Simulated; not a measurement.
# Cost against accuracy in the optics of WS2 (Tungstenite)

Settings are changed, step by step, from a base run on WS2 (Tungstenite). The cell comes from an older database entry, whose edges can differ from later determinations, mostly by under a per cent.

Main program and level: unnamed code; DFT, PBE, plane-wave PAW, default files, scalar-relativistic, independent-particle optical response without local fields.

Most raw output is cut from this account.

The database entry behind the starting cell differs from later determinations by our own check (an axis about 1.4 % long against later determinations), so it need not match the best structure at ambient conditions.

### Step 1. The starting structure

Symmetry: P6_3/mmc, No. 194, hexagonal system. Conventional cell: a = 3.180 Å, b = 3.180 Å, c = 12.500 Å, α = 90.00°, β = 90.00°, γ = 120.00°. W has 6 S at 2.41 Å nearest. Nearest to S lie 3 W at 2.41 Å. Farther neighbours and most contacts between anions are not listed.

### Step 2. Spectrum

With the density converged, the vertical transitions are summed over the zone.

The input, input.yaml:

```yaml
crystal:
  lattice:
    - [3.18, 0.0, 0.0]
    - [-1.59, 2.753960784, 0.0]
    - [0.0, 0.0, 12.5]
  atoms:
    - { symbol: W, position: [0.6666666667, 0.3333333333, 0.75] }
    - { symbol: W, position: [0.3333333333, 0.6666666667, 0.25] }
    - { symbol: S, position: [0.6666666667, 0.3333333333, 0.375] }
    - { symbol: S, position: [0.3333333333, 0.6666666667, 0.875] }
    - { symbol: S, position: [0.6666666667, 0.3333333333, 0.125] }
    - { symbol: S, position: [0.3333333333, 0.6666666667, 0.625] }
kpoints:
  mp_grid: { grid: [9, 9, 2] }
scf:
  occupations: { method: fixed }
hamiltonian:
  xc: pbe
  pseudopotentials: { kind: paw }
output:
  optics:
    e_range: [0, 14]
    de: 0.05
    sigma: 0.1
    nscf_kmesh: { grid: [9, 9, 2] }
    bands: { spectra_wanted_up_to: 14 }
```

Command:

```sh
$ dft run input.yaml --threads 4 --pin off --max-ram 8192MiB --backend cpu --events-out ev --progress --plain --runs-dir out
```

Wall time 57 s (4 threads of Arm Neoverse V1, shared host); peak memory 1.1 GiB.

Numbers from this step:

| Quantity | Value |
| --- | --- |
| electronic dielectric constant ε∞, mean over x, y and z (by symmetry where fewer were run) | 12.57 |
| absorption onset, first axis (α over 10⁴ cm⁻¹, or the direct gap if that lies higher) | 1.739 eV |
| main peak of Im epsilon, first axis | 2.733 eV |
| photocurrent from vertical transitions in a film 500 nm thick on a perfect mirror (two passes), AM1.5G, no front reflection, all carriers collected | 21.36 mA/cm² |
| least direct gap on the mesh | 1.739 eV |
| bands summed | 66 |
| spectra valid up to | 19.45 eV |
| program's estimate of the k-sum error in Im epsilon | 0.06 % |
| electrons in the f-sum | 42.39 |

Table of Im ε by photon energy; read off at these points:

```csv
photon energy (eV),E ∥ x or y,E ∥ z
1.50,5.4e-4,0
2.00,6.93,0.00365
2.50,14.1,0.623
2.75,23.4,2.71
3.00,20.4,4.20
3.50,17.1,3.84
4.00,9.41,3.57
4.50,15.5,7.20
4.60,16.6,6.21
5.00,13.3,10.4
5.50,10.5,13.5
6.00,10.8,20.0
6.10,10.3,21.1
6.50,8.94,11.5
7.00,6.91,6.86
7.50,5.89,6.05
8.00,4.07,7.80
8.50,4.80,10.4
8.80,4.04,12.6
9.00,3.81,12.3
9.50,4.56,7.93
10.00,4.38,7.98
10.50,3.78,5.29
11.00,4.19,4.17
11.50,4.53,3.78
12.00,2.99,2.74
12.50,2.97,2.10
13.00,2.70,1.76
13.50,2.26,1.65
14.00,2.36,2.22
```

The most distinct maxima of the Im ε (E ∥ x or y) lie at 2.75 and 4.60 eV, the highest at 2.75 eV. 

### Step 3. Scissors of 0.4 eV

A scissors shift moves all empty bands up rigidly, as a cheap stand-in for the quasiparticle correction.

input.yaml: that of step 2 with these lines changed.

```diff
@@ -24,2 +24,3 @@
     sigma: 0.1
+    scissors: 0.4
     nscf_kmesh: { grid: [9, 9, 2] }
```

Elapsed: 52 s, on 4 threads; peak memory 1.1 GiB.

Numbers from this step:

```
electronic dielectric constant ε∞, mean over x, y and z (by symmetry where fewer were run)                                                          : 11.56
absorption onset, first axis (α over 10⁴ cm⁻¹, or the direct gap if that lies higher)                                                               : 2.139 eV
main peak of Im epsilon, first axis                                                                                                                 : 3.133 eV
photocurrent from vertical transitions in a film 500 nm thick on a perfect mirror (two passes), AM1.5G, no front reflection, all carriers collected : 11.72 mA/cm²
least direct gap on the mesh                                                                                                                        : 2.139 eV
bands summed                                                                                                                                        : 65
spectra valid up to                                                                                                                                 : 19.67 eV
electrons in the f-sum                                                                                                                              : 42.26
```

The runs together, line E ∥ x or y. The Im ε, E ∥ x or y by photon energy; read off at these points:

```
photon energy (eV)  base run  scissors of 0.4 eV
              1.50    5.4e-4                   0
              2.00      6.93              0.0456
              2.50      14.1                6.68
              2.75      23.4                9.02
              3.00      20.4                19.8
              3.15      19.8                23.4
              3.50      17.1                19.9
              4.00      9.41                16.1
              4.50      15.5                11.0
              4.60      16.6                12.9
              5.00      13.3                16.6
              5.50      10.5                12.1
              6.00      10.8                10.1
              6.50      8.94                10.3
              7.00      6.91                8.47
              7.50      5.89                6.44
              8.00      4.07                5.58
              8.50      4.80                3.81
              9.00      3.81                4.64
              9.50      4.56                3.82
             10.00      4.38                4.78
             10.50      3.78                4.21
             11.00      4.19                3.91
             11.50      4.53                4.81
             12.00      2.99                4.19
             12.50      2.97                2.91
             13.00      2.70                2.93
             13.50      2.26                2.75
             14.00      2.36                2.14
```

ε∞ goes from 12.6 to 11.6, the least direct gap goes from 1.74 to 2.14 eV, the onset goes from 1.74 to 2.14 eV and the main peak goes from 2.73 to 3.13 eV, at about the same cost.

### Step 4. Scissors of 0.8 eV

input.yaml: that of step 3 with these lines changed.

```diff
@@ -24,3 +24,3 @@
     sigma: 0.1
-    scissors: 0.4
+    scissors: 0.8
     nscf_kmesh: { grid: [9, 9, 2] }
```

Run time: 52 s. Hardware: 4 threads; peak memory 1.1 GiB.

Read-outs, printed or worked out from the files:

* electronic dielectric constant ε∞, mean over x, y and z (by symmetry where fewer were run): 10.74
* absorption onset, first axis (α over 10⁴ cm⁻¹, or the direct gap if that lies higher): 2.539 eV
* main peak of Im epsilon, first axis: 3.534 eV
* photocurrent from vertical transitions in a film 500 nm thick on a perfect mirror (two passes), AM1.5G, no front reflection, all carriers collected: 5.738 mA/cm²
* least direct gap on the mesh: 2.539 eV
* bands summed: 64
* spectra valid up to: 19.11 eV
* electrons in the f-sum: 42.15

The runs together, line E ∥ x or y. Im ε, E ∥ x or y against photon energy; read off at these points:

| photon energy (eV) | base run | scissors of 0.8 eV |
| --- | --- | --- |
| 1.50 | 5.4e-4 | 0 |
| 2.00 | 6.93 | 0 |
| 2.50 | 14.1 | 0.731 |
| 2.75 | 23.4 | 6.69 |
| 3.00 | 20.4 | 6.51 |
| 3.50 | 17.1 | 23.3 |
| 4.00 | 9.41 | 19.5 |
| 4.50 | 15.5 | 14.9 |
| 4.60 | 16.6 | 13.0 |
| 5.00 | 13.3 | 12.9 |
| 5.40 | 11.0 | 16.6 |
| 5.50 | 10.5 | 15.9 |
| 6.00 | 10.8 | 11.5 |
| 6.50 | 8.94 | 9.99 |
| 7.00 | 6.91 | 9.83 |
| 7.50 | 5.89 | 8.45 |
| 8.00 | 4.07 | 6.44 |
| 8.50 | 4.80 | 5.25 |
| 9.00 | 3.81 | 4.10 |
| 9.50 | 4.56 | 4.35 |
| 10.00 | 4.38 | 3.79 |
| 10.50 | 3.78 | 4.86 |
| 11.00 | 4.19 | 4.02 |
| 11.50 | 4.53 | 4.13 |
| 12.00 | 2.99 | 5.32 |
| 12.50 | 2.97 | 3.89 |
| 13.00 | 2.70 | 3.01 |
| 13.50 | 2.26 | 3.00 |
| 14.00 | 2.36 | 2.64 |

ε∞ goes from 12.6 to 10.7, the least direct gap goes from 1.74 to 2.54 eV, the onset goes from 1.74 to 2.54 eV and the main peak goes from 2.73 to 3.53 eV, at about the same cost.

### Step 5. Scissors of 1.2 eV

The gap is opened by hand; the transitions move up and the static response falls.

input.yaml: that of step 4 with these lines changed.

```diff
@@ -24,3 +24,3 @@
     sigma: 0.1
-    scissors: 0.8
+    scissors: 1.2
     nscf_kmesh: { grid: [9, 9, 2] }
```

Wall time 50 s (4 threads); peak memory 1.1 GiB.

Read-outs, printed or worked out from the files:

- electronic dielectric constant ε∞, mean over x, y and z (by symmetry where fewer were run): 10.05
- absorption onset, first axis (α over 10⁴ cm⁻¹, or the direct gap if that lies higher): 2.939 eV
- main peak of Im epsilon, first axis: 3.933 eV
- photocurrent from vertical transitions in a film 500 nm thick on a perfect mirror (two passes), AM1.5G, no front reflection, all carriers collected: 2.211 mA/cm²
- least direct gap on the mesh: 2.939 eV
- bands summed: 62
- spectra valid up to: 17.08 eV
- program's estimate of the k-sum error in Im epsilon: 0.07 %
- electrons in the f-sum: 41.95

The runs together, line E ∥ x or y. The Im ε, E ∥ x or y by photon energy; read off at these points:

```csv
photon energy (eV),base run,scissors of 1.2 eV
1.50,5.4e-4,0
2.00,6.93,0
2.50,14.1,0
2.75,23.4,0.00617
3.00,20.4,3.13
3.50,17.1,7.71
4.00,9.41,22.9
4.50,15.5,18.6
4.60,16.6,17.6
5.00,13.3,13.0
5.50,10.5,13.8
5.80,10.2,16.6
6.00,10.8,14.9
6.50,8.94,11.3
7.00,6.91,10.2
7.50,5.89,9.57
8.00,4.07,8.43
8.50,4.80,6.27
9.00,3.81,5.05
9.50,4.56,4.56
10.00,4.38,4.04
10.50,3.78,3.87
11.00,4.19,4.83
11.50,4.53,3.85
12.00,2.99,4.00
12.50,2.97,5.30
13.00,2.70,3.57
13.50,2.26,3.12
14.00,2.36,2.83
```

ε∞ goes from 12.6 to 10.1, the least direct gap goes from 1.74 to 2.94 eV, the onset goes from 1.74 to 2.94 eV and the main peak goes from 2.73 to 3.93 eV, at about the same cost.

### Step 6. Scissors of 1.6 eV

input.yaml: that of step 5 with these lines changed.

```diff
@@ -24,3 +24,3 @@
     sigma: 0.1
-    scissors: 1.2
+    scissors: 1.6
     nscf_kmesh: { grid: [9, 9, 2] }
```

Wall time 49 s (4 threads); peak memory 1.1 GiB.

Read-outs, printed or worked out from the files:

- electronic dielectric constant ε∞, mean over x, y and z (by symmetry where fewer were run): 9.471
- absorption onset, first axis (α over 10⁴ cm⁻¹, or the direct gap if that lies higher): 3.339 eV
- main peak of Im epsilon, first axis: 4.334 eV
- photocurrent from vertical transitions in a film 500 nm thick on a perfect mirror (two passes), AM1.5G, no front reflection, all carriers collected: 0.7324 mA/cm²
- least direct gap on the mesh: 3.339 eV
- bands summed: 61
- spectra valid up to: 17.48 eV
- electrons in the f-sum: 41.85

The runs together, line E ∥ x or y. Table of Im ε, E ∥ x or y by photon energy; read off at these points:

```csv
photon energy (eV),base run,scissors of 1.6 eV
1.50,5.4e-4,0
2.00,6.93,0
2.50,14.1,0
2.75,23.4,0
3.00,20.4,0
3.50,17.1,5.91
4.00,9.41,10.5
4.35,14.5,23.4
4.50,15.5,21.5
4.60,16.6,20.4
5.00,13.3,17.6
5.50,10.5,10.6
6.00,10.8,15.0
6.20,9.83,16.6
6.50,8.94,14.3
7.00,6.91,11.0
7.50,5.89,10.6
8.00,4.07,9.54
8.50,4.80,7.75
9.00,3.81,5.99
9.50,4.56,4.64
10.00,4.38,4.80
10.50,3.78,3.85
11.00,4.19,4.17
11.50,4.53,4.62
12.00,2.99,3.78
12.50,2.97,3.90
13.00,2.70,4.98
13.50,2.26,3.26
14.00,2.36,3.09
```

ε∞ goes from 12.6 to 9.47, the least direct gap goes from 1.74 to 3.34 eV, the onset goes from 1.74 to 3.34 eV and the main peak goes from 2.73 to 4.33 eV, at about the same cost.

### Step 7. Scissors of 2 eV

input.yaml: that of step 6 with these lines changed.

```diff
@@ -24,3 +24,3 @@
     sigma: 0.1
-    scissors: 1.6
+    scissors: 2.0
     nscf_kmesh: { grid: [9, 9, 2] }
```

Run time: 50 s. Hardware: 4 threads; peak memory 1.1 GiB; 3.3 min of CPU time.

Numbers from this step:

- electronic dielectric constant ε∞, mean over x, y and z (by symmetry where fewer were run): 8.966
- absorption onset, first axis (α over 10⁴ cm⁻¹, or the direct gap if that lies higher): 3.739 eV
- main peak of Im epsilon, first axis: 4.734 eV
- photocurrent from vertical transitions in a film 500 nm thick on a perfect mirror (two passes), AM1.5G, no front reflection, all carriers collected: 0.1419 mA/cm²
- least direct gap on the mesh: 3.739 eV
- bands summed: 60
- spectra valid up to: 17.82 eV
- electrons in the f-sum: 41.73

The runs together, line E ∥ x or y. Table of Im ε, E ∥ x or y by photon energy; read off at these points:

```csv
photon energy (eV),base run,scissors of 2 eV
1.50,5.4e-4,0
2.00,6.93,0
2.50,14.1,0
2.75,23.4,0
3.00,20.4,0
3.50,17.1,5.4e-4
4.00,9.41,6.93
4.50,15.5,14.1
4.60,16.6,19.8
4.75,15.3,23.4
5.00,13.3,20.4
5.50,10.5,17.1
6.00,10.8,9.41
6.50,8.94,15.5
6.60,8.47,16.6
7.00,6.91,13.3
7.50,5.89,10.5
8.00,4.07,10.8
8.50,4.80,8.94
9.00,3.81,6.91
9.50,4.56,5.89
10.00,4.38,4.07
10.50,3.78,4.80
11.00,4.19,3.81
11.50,4.53,4.56
12.00,2.99,4.38
12.50,2.97,3.78
13.00,2.70,4.19
13.50,2.26,4.53
14.00,2.36,2.99
```

ε∞ goes from 12.6 to 8.97, the least direct gap goes from 1.74 to 3.74 eV, the onset goes from 1.74 to 3.74 eV and the main peak goes from 2.73 to 4.73 eV, at about the same cost.

### Step 8. Cost and result

Times are for 4 threads of Arm Neoverse V1, shared host. Results by setting:

```csv
no.,run,"absorption onset, first axis (α over 10⁴ cm⁻¹, or the direct gap if that lies higher) (eV)","electronic dielectric constant ε∞, mean over x, y and z (by symmetry where fewer were run)","main peak of Im epsilon, first axis (eV)",time,memory (GiB)
1,spectrum,1.739,12.57,2.733,57 s,1.1
2,scissors of 0.4 eV,2.139,11.56,3.133,52 s,1.1
3,scissors of 0.8 eV,2.539,10.74,3.534,52 s,1.1
4,scissors of 1.2 eV,2.939,10.05,3.933,50 s,1.1
5,scissors of 1.6 eV,3.339,9.471,4.334,49 s,1.1
6,scissors of 2 eV,3.739,8.966,4.734,50 s,1.1
```

### Step 9. Summary of results

- electronic dielectric constant ε∞, mean over x, y and z (by symmetry where fewer were run) (independent particles): 12.6
- absorption onset, first axis (α over 10⁴ cm⁻¹, or the direct gap if that lies higher): 1.74 eV
- main peak of Im epsilon, first axis: 2.73 eV
- photocurrent from vertical transitions in a film 500 nm thick on a perfect mirror (two passes), AM1.5G, no front reflection, all carriers collected: 21.4 mA/cm²

ε∞ moves most in “scissors of 2 eV” (-29 %), “scissors of 1.6 eV” (-25 %) and “scissors of 1.2 eV” (-20 %). Lines 0.1 eV wide carry a tail of absorption under the direct gap, past the threshold already at 1.68 eV. Across the runs of step 8 the absorption onset, first axis (α over 10⁴ cm⁻¹, or the direct gap if that lies higher) runs from 1.74 eV (spectrum) to 3.74 eV (scissors of 2 eV). Excitons and phonon-assisted transitions are missing, and so are local fields; PBE gaps are as a rule too small, which pulls the onset down and ε∞ up. In the base run ε includes the program's bounded estimate of what the bands above those summed add. Spin-orbit coupling is left out although heavy atoms are present.

[Logs are printed without paths, hosts, clocks, repeated set-up lines and the standing remarks that a program may print on its own settings, such as how far it seeks lower states.]

[Hosts, paths, dates, database ids (printed as entryN), source tags and the programs' standing remarks are cut or masked in the printed files.]
